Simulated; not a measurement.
# Si3N4 (P6_3/m): Na_i (void), q = 0

How does the lattice of Si3N4 (P6_3/m) respond to Na_i (void) at charge 0, and which states lie at the filling edge? The model is a cell of 126 host atoms with 1 Na put in.

Main program and level: unnamed code; plane-wave PAW DFT, PBEsol; relaxation and single points of a defect supercell.

### Step 1. The starting structure

The cell holds 127 atoms: 54 Si, 72 N and 1 Na. Cell: a = 13.206 Å, b = 13.206 Å, c = 8.731 Å, α = 90.0°, β = 90.0°, γ = 120.0°. It derives from Si3N4 (space group P6_3/m). Nearest the centre at fractional (0.000, 1.000, 0.667): Na127 at 0.00 Å, N117 at 2.52 Å, N121 at 2.52 Å, N112 at 2.52 Å, N76 at 2.52 Å, N69 at 2.52 Å, N84 at 2.52 Å, Si102 at 2.79 Å.

Screening for the image-charge correction: ε∞ = (4.29, 4.29, 4.37), ε0 = (8.29, 8.29, 8.25), from a response run on this crystal (DFPT, PBEsol) at that run's own cell.

The cell's shortest repeat is 8.7 Å.

Spin is on, and the cell's moment is fixed at 1 μB.

### Step 2. Relaxing the atoms, PBEsol

Random displacements of about 0.05 Å break the site symmetry at the start, so that the relaxation can reach a distorted minimum if there is one. Forces are taken at one point at (¼, ¼, ¼). The electron count is odd, so at least one spin is unpaired; this run locks the moment at 1 μB.

Input file q0_M1.relax/input.yaml:

```yaml
crystal:
  lattice:
    - [11.43668588, 6.60297367, 0.0]
    - [-11.43668588, 6.60297367, 0.0]
    - [0.0, 0.0, 2.91025578]
  atoms:
    - { symbol: Si, position: [0.01950046, 0.80655545, 0.75] }
    - { symbol: Si, position: [0.3528338, 0.47322211, 0.75] }
    - { symbol: Si, position: [0.68616713, 0.13988878, 0.75] }
    - { symbol: Si, position: [0.21294502, 0.01950046, 0.25] }
    - { symbol: Si, position: [0.54627835, 0.68616713, 0.25] }
    - { symbol: Si, position: [0.87961168, 0.3528338, 0.25] }
    - { symbol: Si, position: [0.13988878, 0.45372165, 0.25] }
    - { symbol: Si, position: [0.47322211, 0.12038832, 0.25] }
    - { symbol: Si, position: [0.80655545, 0.78705498, 0.25] }
    - { symbol: Si, position: [0.19344455, 0.21294502, 0.75] }
    - { symbol: Si, position: [0.52677789, 0.87961168, 0.75] }
    - { symbol: Si, position: [0.86011122, 0.54627835, 0.75] }
    - { symbol: Si, position: [0.12038832, 0.6471662, 0.75] }
    - { symbol: Si, position: [0.45372165, 0.31383287, 0.75] }
    - { symbol: Si, position: [0.78705498, 0.98049954, 0.75] }
    - { symbol: Si, position: [0.31383287, 0.86011122, 0.25] }
    - { symbol: Si, position: [0.6471662, 0.52677789, 0.25] }
    - { symbol: Si, position: [0.98049954, 0.19344455, 0.25] }
    - { symbol: "N", position: [0.0, 0.66666667, 0.75] }
    - { symbol: "N", position: [0.33333333, 0.33333333, 0.75] }
    - { symbol: "N", position: [0.66666667, 0.0, 0.75] }
    - { symbol: "N", position: [0.0, 0.33333333, 0.25] }
    - { symbol: "N", position: [0.33333333, 0.0, 0.25] }
    - { symbol: "N", position: [0.66666667, 0.66666667, 0.25] }
    - { symbol: "N", position: [0.21345843, 0.45653274, 0.75] }
    - { symbol: "N", position: [0.54679176, 0.12319941, 0.75] }
    - { symbol: "N", position: [0.8801251, 0.78986608, 0.75] }
    - { symbol: "N", position: [0.09025902, 0.8801251, 0.25] }
    - { symbol: "N", position: [0.42359235, 0.54679176, 0.25] }
    - { symbol: "N", position: [0.75692569, 0.21345843, 0.25] }
    - { symbol: "N", position: [0.12319941, 0.57640765, 0.25] }
    - { symbol: "N", position: [0.45653274, 0.24307431, 0.25] }
    - { symbol: "N", position: [0.78986608, 0.90974098, 0.25] }
    - { symbol: "N", position: [0.21013392, 0.09025902, 0.75] }
    - { symbol: "N", position: [0.54346726, 0.75692569, 0.75] }
    - { symbol: "N", position: [0.87680059, 0.42359235, 0.75] }
    - { symbol: "N", position: [0.1198749, 0.21013392, 0.25] }
    - { symbol: "N", position: [0.45320824, 0.87680059, 0.25] }
    - { symbol: "N", position: [0.78654157, 0.54346726, 0.25] }
    - { symbol: "N", position: [0.24307431, 0.78654157, 0.75] }
    - { symbol: "N", position: [0.57640765, 0.45320824, 0.75] }
    - { symbol: "N", position: [0.90974098, 0.1198749, 0.75] }
  supercell: [1, 1, 3]
  defects: [{ interstitial: { symbol: Na, position: [0.0, 1.0, 0.666667] } }]
basis:
  ecutwfc: 420
  xc_grid: 2
hamiltonian:
  xc: pbesol
  pseudopotentials: { kind: paw, paw: { folder: soft_1 }, xc_functional: pbe }
kpoints:
  mp_grid: { grid: [1, 1, 1], shift: [0.25, 0.25, 0.25] }
magnetization:
  spin_polarized: true
  initial_magnetization: 1
  spin_locking: { lock_magnetization: hard }
scf:
  occupations: { method: fixed }
  max_iter: 80
output:
  forces: true
  charged_corrections: { epsilon: [4.29, 4.29, 4.37], static_epsilon: [8.29, 8.29, 8.25] }
relax:
  f_tol: 0.02
  max_steps: 80
  random_displacement: { amplitude: 0.05, seed: 7712 }
checkpoint:
  write: "../q0_M1.relax.run"
  compress: false
  write_wavefunctions: true
  write_every: 100000
```

Run with:

```bash
$ dft run input.yaml --threads 4 --pin off --max-ram 15073MiB --backend cpu --events-out ev --progress --plain --runs-dir out
```

Numbers of over 12 decimals in the logs are rounded to 6 here.

Output:

```text
[... repeated set-up lines and file paths are left out, and long positions are rounded to six places ...]
Engine: dft, aarch64-unknown-linux-gnu
Pseudopotentials: kind: paw
Pseudopotential: Si, paw, valence charge 4, recommended cutoff 420 eV (normal), soft_1/Si.paw
Pseudopotential: N, paw, valence charge 5, recommended cutoff 420 eV (normal), soft_1/N.paw
Pseudopotential: Na, paw, valence charge 9, recommended cutoff 420 eV (normal), soft_1/Na.paw
Functional definition: PBEsol
  exchange = pbesol_x
  correlation = pbesol_c
Crystal: 127 atoms, lattice volume = 1318.628 Å³
Basis set: ecut = 420 eV, 25805 PW (Γ), exchange–correlation on 180×180×120 points (8 copies of the dense FFT grid, shifted against one another)
Bands: 420, of which v1, the nominal top of the filled ones, is band 293 counted from 1 (292 counted from 0)
Symmetry: 1 space group operations
k-points: 1
Non-local potential: Si, projectors of the file, l = 0: 2, l = 1: 2, l = 2: 1
Non-local potential: N, projectors of the file, l = 0: 2, l = 1: 2, l = 2: 1
Non-local potential: Na, projectors of the file, l = 0: 3, l = 1: 2, l = 2: 1
PAW form: soft (Blöchl's): semilocal exchange-correlation on the pseudo side does not see the compensation charge
PAW frozen core: Si, regenerated for the run's functional, and the local potential with it (the file was generated under x = pbe(κ = 0.804, μ = 0.219515), c = pbe(β = 0.066725))
PAW frozen core: N, regenerated for the run's functional, and the local potential with it (the file was generated under x = pbe(κ = 0.804, μ = 0.219515), c = pbe(β = 0.066725))
PAW frozen core: Na, regenerated for the run's functional, and the local potential with it (the file was generated under x = pbe(κ = 0.804, μ = 0.219515), c = pbe(β = 0.066725))
PAW one-centre angular grid: Si, 110 points (default); XC on 64 Gauss nodes
PAW one-centre angular grid: N, 110 points (default); XC on 64 Gauss nodes
PAW one-centre angular grid: Na, 110 points (default); XC on 64 Gauss nodes
Initial density: superposition of atomic densities (chi_scale 0.1, normalization cell, long waves kept (reshape's long-wave potential 0.40 eV rms))
Starting moments: Σ|m| = 1 μB on 127 of 127 sites
Initial wavefunctions: pseudopotential atomic-orbital guess
Functional: x = pbesol(κ = 0.804, μ = 0.123457), c = pbesol(β = 0.046)
SCF iter   1: F=—  HF=-62529.133117 eV  |F-HF|=—  |Δ(HF+E_count)|=         —  Δρ=7.36e-2 (↑7.36e-2 ↓7.36e-2)  dr2=3.05e2  dr2_m=3.76e-2  M=1.000 μB ∫|m|=1.013 μB  β_m=0.30  ethr=3.10e-3  ⟨swp⟩=6.0  Hψ=3322  notcnv=0  defer=240
preconditioner: auto → Resta (q_TF=auto, 2.383 Å⁻¹)  ε∞=3.6  [insulator: Δε(μ)=0.569 eV  Ē_g=15.311 eV  n_scr=282 (ndim 8)  ℏωp=24.6 eV  f_vac=0.008  ε∞_Penn≈3.6]
spin=Collinear: Resta preconditioning applied to the charge; magnetization (m = ρ↑ − ρ↓) channel mixes plain (no charge-response kernel on spin).
SCF iter   2: F=—  HF=-62455.672984 eV  |F-HF|=—  |Δ(HF+E_count)|=    7.35e1  Δρ=3.79e-2 (↑3.76e-2 ↓3.79e-2)  dr2=7.90e1  dr2_m=9.58e-3  M=1.000 μB ∫|m|=1.006 μB  β_m=0.44  ethr=3.10e-3  ⟨swp⟩=3.0  Hψ=1469  notcnv=0  defer=243
SCF iter   3: F=—  HF=-62433.658045 eV  |F-HF|=—  |Δ(HF+E_count)|=    2.20e1  Δρ=1.39e-2 (↑1.39e-2 ↓1.38e-2)  dr2=5.41e0  dr2_m=1.98e-2  M=1.000 μB ∫|m|=1.019 μB  β_m=0.68  ethr=3.10e-3  ⟨swp⟩=4.5  Hψ=2076  notcnv=0  defer=247
SCF iter   4: F=—  HF=-62432.860218 eV  |F-HF|=—  |Δ(HF+E_count)|=   7.98e-1  Δρ=2.65e-3 (↑2.65e-3 ↓2.40e-3)  dr2=3.56e-1  dr2_m=2.74e-3  M=1.000 μB ∫|m|=1.120 μB  β_m=0.67  ethr=9.25e-4  ⟨swp⟩=5.0  Hψ=1197  notcnv=0  defer=249
SCF iter   5: F=—  HF=-62432.851894 eV  |F-HF|=—  |Δ(HF+E_count)|=   8.32e-3  Δρ=9.89e-4 (↑9.89e-4 ↓7.75e-4)  dr2=5.75e-2  dr2_m=1.65e-3  M=1.000 μB ∫|m|=1.129 μB  β_m=0.71  ethr=6.09e-5  ⟨swp⟩=4.0  Hψ=1453  notcnv=0  defer=251
SCF iter   6: F=—  HF=-62432.864642 eV  |F-HF|=—  |Δ(HF+E_count)|=   1.27e-2  Δρ=5.54e-4 (↑5.54e-4 ↓3.74e-4)  dr2=2.45e-2  dr2_m=5.42e-4  M=1.000 μB ∫|m|=1.122 μB  β_m=0.78  ethr=9.83e-6  ⟨swp⟩=4.5  Hψ=1115  notcnv=0  defer=251
SCF iter   7: F=—  HF=-62432.872279 eV  |F-HF|=—  |Δ(HF+E_count)|=   7.64e-3  Δρ=3.02e-4 (↑3.02e-4 ↓2.46e-4)  dr2=6.61e-3  dr2_m=8.60e-5  M=1.000 μB ∫|m|=1.112 μB  β_m=0.71  ethr=4.19e-6  ⟨swp⟩=4.5  Hψ=1205  notcnv=0  defer=251
SCF iter   8: F=—  HF=-62432.873221 eV  |F-HF|=—  |Δ(HF+E_count)|=   9.42e-4  Δρ=6.92e-5 (↑6.92e-5 ↓6.25e-5)  dr2=4.42e-4  dr2_m=4.83e-6  M=1.000 μB ∫|m|=1.111 μB  β_m=0.78  ethr=1.13e-6  ⟨swp⟩=2.0  Hψ=1291  notcnv=0  defer=251
SCF iter   9: F=—  HF=-62432.873854 eV  |F-HF|=—  |Δ(HF+E_count)|=   6.33e-4  Δρ=3.55e-5 (↑3.55e-5 ↓2.74e-5)  dr2=9.66e-5  dr2_m=1.90e-6  M=1.000 μB ∫|m|=1.111 μB  β_m=0.89  ethr=7.56e-8  ⟨swp⟩=2.5  Hψ=1180  notcnv=0  defer=251
SCF iter  10: F=—  HF=-62432.873986 eV  |F-HF|=—  |Δ(HF+E_count)|=   1.32e-4  Δρ=1.48e-5 (↑1.48e-5 ↓1.33e-5)  dr2=1.50e-5  dr2_m=1.13e-7  M=1.000 μB ∫|m|=1.111 μB  β_m=0.86  ethr=1.65e-8  ⟨swp⟩=2.5  Hψ=1180  notcnv=0  defer=251
SCF iter  11: F=-62432.873994 eV  HF=-62432.873995 eV  |F-HF|=6.63e-7  |Δ(HF+E_count)|=   8.79e-6  Δρ=5.81e-6 (↑5.81e-6 ↓5.37e-6)  dr2=1.70e-6  dr2_m=2.01e-8  M=1.000 μB ∫|m|=1.111 μB  ethr=1.71e-9  ⟨swp⟩=4.5  Hψ=2113  notcnv=0
SCF 1 converged in 11 iterations: F = -62432.873994 eV  dr2 = 1.70e-6
  greatest PAW one-centre occupation: 0.999 electrons in one spin orbital (limit 2), on the Na atom at site 126 (counted from 0), in its partial waves of l = 0
relax step   1: F+E_penalty+E_count = -62432.87399407 eV  Δ(F+E_penalty+E_count) = +0.000e0 eV  max|allowed force component| = 3.009e0 eV/Å  Δτ_max = 0.0000 Å  (11 SCF iters, dr2 threshold 1.00e-5 eV, accepted)
[... the SCF cycles and remarks between the steps are left out from here to the last step ...]
relax step   2: F+E_penalty+E_count = -62435.98195177 eV  Δ(F+E_penalty+E_count) = -3.108e0 eV  max|allowed force component| = 1.763e0 eV/Å  Δτ_max = 0.0442 Å  (6 SCF iters, dr2 threshold 1.00e-4 eV, accepted)
relax step   3: F+E_penalty+E_count = -62437.68807292 eV  Δ(F+E_penalty+E_count) = -1.706e0 eV  max|allowed force component| = 2.324e-1 eV/Å  Δτ_max = 0.2000 Å  (6 SCF iters, dr2 threshold 1.00e-4 eV, accepted)
relax step   4: F+E_penalty+E_count = -62437.72078918 eV  Δ(F+E_penalty+E_count) = -3.272e-2 eV  max|allowed force component| = 1.085e-1 eV/Å  Δτ_max = 0.1126 Å  (7 SCF iters, dr2 threshold 3.38e-6 eV, accepted)
relax step   5: F+E_penalty+E_count = -62437.72452964 eV  Δ(F+E_penalty+E_count) = -3.740e-3 eV  max|allowed force component| = 8.553e-2 eV/Å  Δτ_max = 0.0540 Å  (7 SCF iters, dr2 threshold 7.36e-7 eV, accepted)
relax step   6: F+E_penalty+E_count = -62437.72031795 eV  Δ(F+E_penalty+E_count) = +4.212e-3 eV  max|allowed force component| = 1.355e-1 eV/Å  Δτ_max = 0.2000 Å  (7 SCF iters, dr2 threshold 1.60e-6 eV, rejected (line search))
relax step   7: F+E_penalty+E_count = -62437.72765144 eV  Δ(F+E_penalty+E_count) = -3.122e-3 eV  max|allowed force component| = 5.980e-2 eV/Å  Δτ_max = 0.1000 Å  (8 SCF iters, accepted)
relax step   8: F+E_penalty+E_count = -62437.72905186 eV  Δ(F+E_penalty+E_count) = -1.400e-3 eV  max|allowed force component| = 1.941e-2 eV/Å  Δτ_max = 0.0191 Å  (5 SCF iters, dr2 threshold 1.75e-6 eV, accepted)
relax step   9: F+E_penalty+E_count = -62437.72905201 eV  Δ(F+E_penalty+E_count) = -1.590e-7 eV  max|allowed force component| = 1.944e-2 eV/Å  Δτ_max = 0.0000 Å  (3 SCF iters, accepted)
relax step  10: F+E_penalty+E_count = -62437.72931923 eV  Δ(F+E_penalty+E_count) = -2.672e-4 eV  max|allowed force component| = 1.277e-2 eV/Å  Δτ_max = 0.0280 Å  (6 SCF iters, accepted)
SCF iter   1: F=—  HF=-62437.742377 eV  |F-HF|=—  |Δ(HF+E_count)|=         —  Δρ=8.47e-4 (↑8.17e-4 ↓8.47e-4)  dr2=2.89e-2  dr2_m=8.08e-6  M=1.000 μB ∫|m|=1.120 μB  β_m=0.30  ethr=4.99e-5  ⟨swp⟩=5.0  Hψ=1616  notcnv=0  defer=251
SCF iter   2: F=—  HF=-62437.736722 eV  |F-HF|=—  |Δ(HF+E_count)|=   5.65e-3  Δρ=6.10e-4 (↑5.89e-4 ↓6.10e-4)  dr2=1.53e-2  dr2_m=3.95e-6  M=1.000 μB ∫|m|=1.120 μB  β_m=0.65  ethr=4.94e-6  ⟨swp⟩=2.0  Hψ=862  notcnv=0  defer=251
SCF iter   3: F=—  HF=-62437.730092 eV  |F-HF|=—  |Δ(HF+E_count)|=   6.63e-3  Δρ=5.89e-5 (↑5.89e-5 ↓5.87e-5)  dr2=2.40e-4  dr2_m=1.41e-7  M=1.000 μB ∫|m|=1.120 μB  β_m=0.67  ethr=2.61e-6  ⟨swp⟩=3.0  Hψ=1483  notcnv=0  defer=251
SCF iter   4: F=—  HF=-62437.730042 eV  |F-HF|=—  |Δ(HF+E_count)|=   5.01e-5  Δρ=2.89e-5 (↑2.87e-5 ↓2.89e-5)  dr2=4.72e-5  dr2_m=2.44e-8  M=1.000 μB ∫|m|=1.120 μB  β_m=0.77  ethr=4.11e-8  ⟨swp⟩=2.0  Hψ=1183  notcnv=0  defer=250
SCF iter   5: F=—  HF=-62437.729567 eV  |F-HF|=—  |Δ(HF+E_count)|=   4.75e-4  Δρ=8.28e-6 (↑8.26e-6 ↓8.28e-6)  dr2=4.22e-6  dr2_m=1.50e-9  M=1.000 μB ∫|m|=1.120 μB  β_m=0.83  ethr=8.08e-9  ⟨swp⟩=2.0  Hψ=1182  notcnv=0  defer=242
SCF iter   6: F=—  HF=-62437.729569 eV  |F-HF|=—  |Δ(HF+E_count)|=   2.01e-6  Δρ=2.97e-6 (↑2.97e-6 ↓2.95e-6)  dr2=4.77e-7  dr2_m=7.75e-11  M=1.000 μB ∫|m|=1.120 μB  β_m=0.84  ethr=7.21e-10  ⟨swp⟩=2.0  Hψ=1183  notcnv=0  defer=242
SCF iter   7: F=-62437.729569 eV  HF=-62437.729569 eV  |F-HF|=6.04e-8  |Δ(HF+E_count)|=   5.09e-7  Δρ=1.11e-6 (↑1.11e-6 ↓1.11e-6)  dr2=7.27e-8  dr2_m=1.17e-11  M=1.000 μB ∫|m|=1.120 μB  ethr=1.71e-11  ⟨swp⟩=4.0  Hψ=2601  notcnv=0
SCF 11 converged in 7 iterations: F = -62437.729569 eV  dr2 = 7.27e-8
relax step  11: F+E_penalty+E_count = -62437.72956925 eV  Δ(F+E_penalty+E_count) = -2.500e-4 eV  max|allowed force component| = 1.764e-2 eV/Å  Δτ_max = 0.0746 Å  (7 SCF iters, accepted)
NSCF: frozen V_eff on 1 k-points
the band table was solved once a step of the walk had ended and its energy, with any forces and stress, was formed, with the checks that follow a solve (4286 applications of the Hamiltonian). They found nothing against the state; [...]
SCF converged after 7 iterations
Stability checked in part: among states of this total moment the steps that led to this state did not find it unstable. No probe was made; neither looks for a lower state of another moment (fixed_total_moment; see scf.lower_state_search)
Magnetization: 1.0000 μB (293.0000 up, 292.0000 down)
Absolute magnetization: 1.1206 μB (∫|ρ↑−ρ↓|, with the PAW one-centre terms)
Spin contamination: 0.0006 ħ² per cell (⟨S²⟩ above its minimum at these occupations)
Per-site moments (μB) at R_I (Å): [(0.00445468, 0.713836), (0.00264142, 0.714705), (0.000810251, 0.713846), [... 124 left out ...]
Free energy (F): -62437.729569 eV
Harris-Foulkes:  -62437.729569 eV  (|F-HF|=6.04e-8)
Internal energy: -62437.729569 eV  (E = F + TS)
E sigma→0 (E₀):  -62437.729569 eV
Fermi energy:    12.696173 (↑ 12.696173, ↓ 7.992111) eV
--- Per-component energies (eV) ---
  E_band       = 385.312850
  E_kinetic    = 12074.639567
  E_local      = -19338.304528  (includes V_loc(G=0)·N_el)
  E_nonlocal   = 3952.515908
  E_hartree    = 6788.601831
  E_xc         = -7415.385429
  E_vxc        = -8185.418151  (∫ρ·V_xc dr)
  E_paw        = -36078.398613  (= ΣΔE_a)
  E_vpaw       = -1695.389103  (= ΣTr[D̂ρ^β])
  E_aug_tail   = 0.064538  (compensation charges beyond the density's cutoff)
  E_ewald      = -22425.244929
  E_core_change = 3.782086  (= ΣΔE_core)
  E_smearing   = -0.000000  (= −TS)
  E_closure    = -0.000000  (closes the sum)
  Σ components = -62437.729569   (vs F -62437.729569, Δ=0.00e0)
--- Forces (eV/Å), atoms counted from 1 ---
  atom   1  Si     0.00409691     0.00118511    -0.00664653
  atom   2  Si    -0.00952397     0.00088409     0.00238375
  [... 66 atoms left out ...]
  atom  69  N     -0.00313347     0.00243669    -0.00572714
  [... 6 atoms left out ...]
  atom  76  N     -0.00590196    -0.00116594    -0.00678605
  [... 7 atoms left out ...]
  atom  84  N      0.00647688     0.00110208    -0.00377122
  [... 3 atoms left out ...]
  atom  88  Si     0.00214122    -0.01156688     0.00018227
  [... 4 atoms left out ...]
  atom  93  Si    -0.00352874    -0.00172094     0.00618020
  [... 8 atoms left out ...]
  atom 102  Si     0.00711777     0.00264085     0.00292938
  [... 9 atoms left out ...]
  atom 112  N     -0.00481510    -0.00362265     0.00150677
  [... 4 atoms left out ...]
  atom 117  N     -0.00445089    -0.00025618    -0.00107156
  [... 3 atoms left out ...]
  atom 121  N     -0.00195230     0.00584081    -0.00017290
  [... 5 atoms left out ...]
  atom 127  Na     0.01763809     0.01280141     0.00129007
  max |Σ_I F_I| component: 1.64e-4 eV/Å
--- Band table (eV) ---
  k-point 0 ↑: bands = ["-42.4382", "-14.5813", "-14.5791", "-14.5472", [... 412 left out ...] "17.2745", "17.2868", "17.2959", "17.3149"]
  k-point 0 ↓: bands = ["-42.4381", "-14.5808", "-14.5789", "-14.5471", [... 412 left out ...] "17.2936", "17.3077", "17.3104", "17.3312"]
--- Relaxed structure (11 steps of the walk, 10 accepted, 0 SCFs on fresh bases) ---
  F+E_penalty+E_count = -62437.72956925 eV   max|allowed force component| = 1.764e-2 eV/Å
  atoms:
    - { symbol: Si, position: [0.018701, 0.806447, 0.251591] }
    - { symbol: Si, position: [0.352501, 0.473460, 0.248711] }
    [... 66 atoms left out ...]
    - { symbol: N, position: [0.881352, 0.791753, 0.585868] }
    [... 6 atoms left out ...]
    - { symbol: N, position: [0.208038, 0.090250, 0.586251] }
    [... 7 atoms left out ...]
    - { symbol: N, position: [0.910314, 0.118633, 0.586165] }
    [... 3 atoms left out ...]
    - { symbol: Si, position: [0.217266, 0.020160, 0.752501] }
    [... 4 atoms left out ...]
    - { symbol: Si, position: [0.802942, 0.782617, 0.752250] }
    [... 8 atoms left out ...]
    - { symbol: Si, position: [0.980297, 0.197684, 0.752484] }
    [... 9 atoms left out ...]
    - { symbol: N, position: [0.089432, 0.882247, 0.750568] }
    [... 4 atoms left out ...]
    - { symbol: N, position: [0.792552, 0.910480, 0.750392] }
    [... 3 atoms left out ...]
    - { symbol: N, position: [0.118249, 0.208113, 0.750775] }
    [... 5 atoms left out ...]
    - { symbol: Na, position: [-0.000240, 0.000222, 0.663819] }
```

It took 11 min on 4 threads of Arm Neoverse V1, shared host; peak memory 5.6 GiB; 43 min of CPU time.

Relaxation path:

```
step  energy less that of the first step (eV)  largest force component (eV/Å)
   1                                   0.0000                          3.0085
   2                                  -3.1080                          1.7630
   3                                  -4.8141                          0.2324
   4                                  -4.8468                          0.1085
   5                                  -4.8505                          0.0855
   6                                  -4.8463                          0.1355
   7                                  -4.8537                          0.0598
   8                                  -4.8551                          0.0194
   9                                  -4.8551                          0.0194
  10                                  -4.8553                          0.0128
  11                                  -4.8556                          0.0176
```

Relaxation step 6 was tried and not accepted.

The atoms that moved most (Å, from the sites as typed, ahead of the random displacement, the mean shift of all atoms taken out):

```
 atom      dx      dy     dz  length
 Si93   0.012  -0.055  0.017   0.059
 Si88   0.045   0.031  0.019   0.058
Si102  -0.048   0.025  0.019   0.057
 Si52  -0.010   0.055  0.006   0.056
 Si57  -0.045  -0.030  0.004   0.054
 Si43   0.047  -0.026  0.005   0.054
  N76  -0.021  -0.016  0.023   0.035
  N84   0.024  -0.006  0.022   0.033
```

The largest force component ends at 0.0176 eV/Å, within the tolerance of 0.02 eV/Å. The energy fell by 4.86 eV, counted from the randomly displaced start.

Neighbours of Na127 at the end:

```
 atom  distance (Å)
  N84         2.479
  N76         2.483
  N69         2.486
 N117         2.494
 N112         2.500
 N121         2.503
 Si57         2.831
 Si43         2.834
 Si52         2.836
Si102         2.852
 Si93         2.853
 Si88         2.857
```

(Continued in part 2 of 2.)

[Logs are printed without paths, hosts, clocks, repeated set-up lines and the standing remarks that a program may print on its own settings, such as how far it seeks lower states.]

[Hosts, paths, dates, database ids (printed as entryN), source tags and the programs' standing remarks are cut or masked in the printed files.]

[A defect's name tells the site on which it was built; relaxed atoms can leave that site.]

[For some hosts the program warned that the k-mesh of the response run may be too coarse for force constants and the static dielectric constant; such warnings are not shown here.]
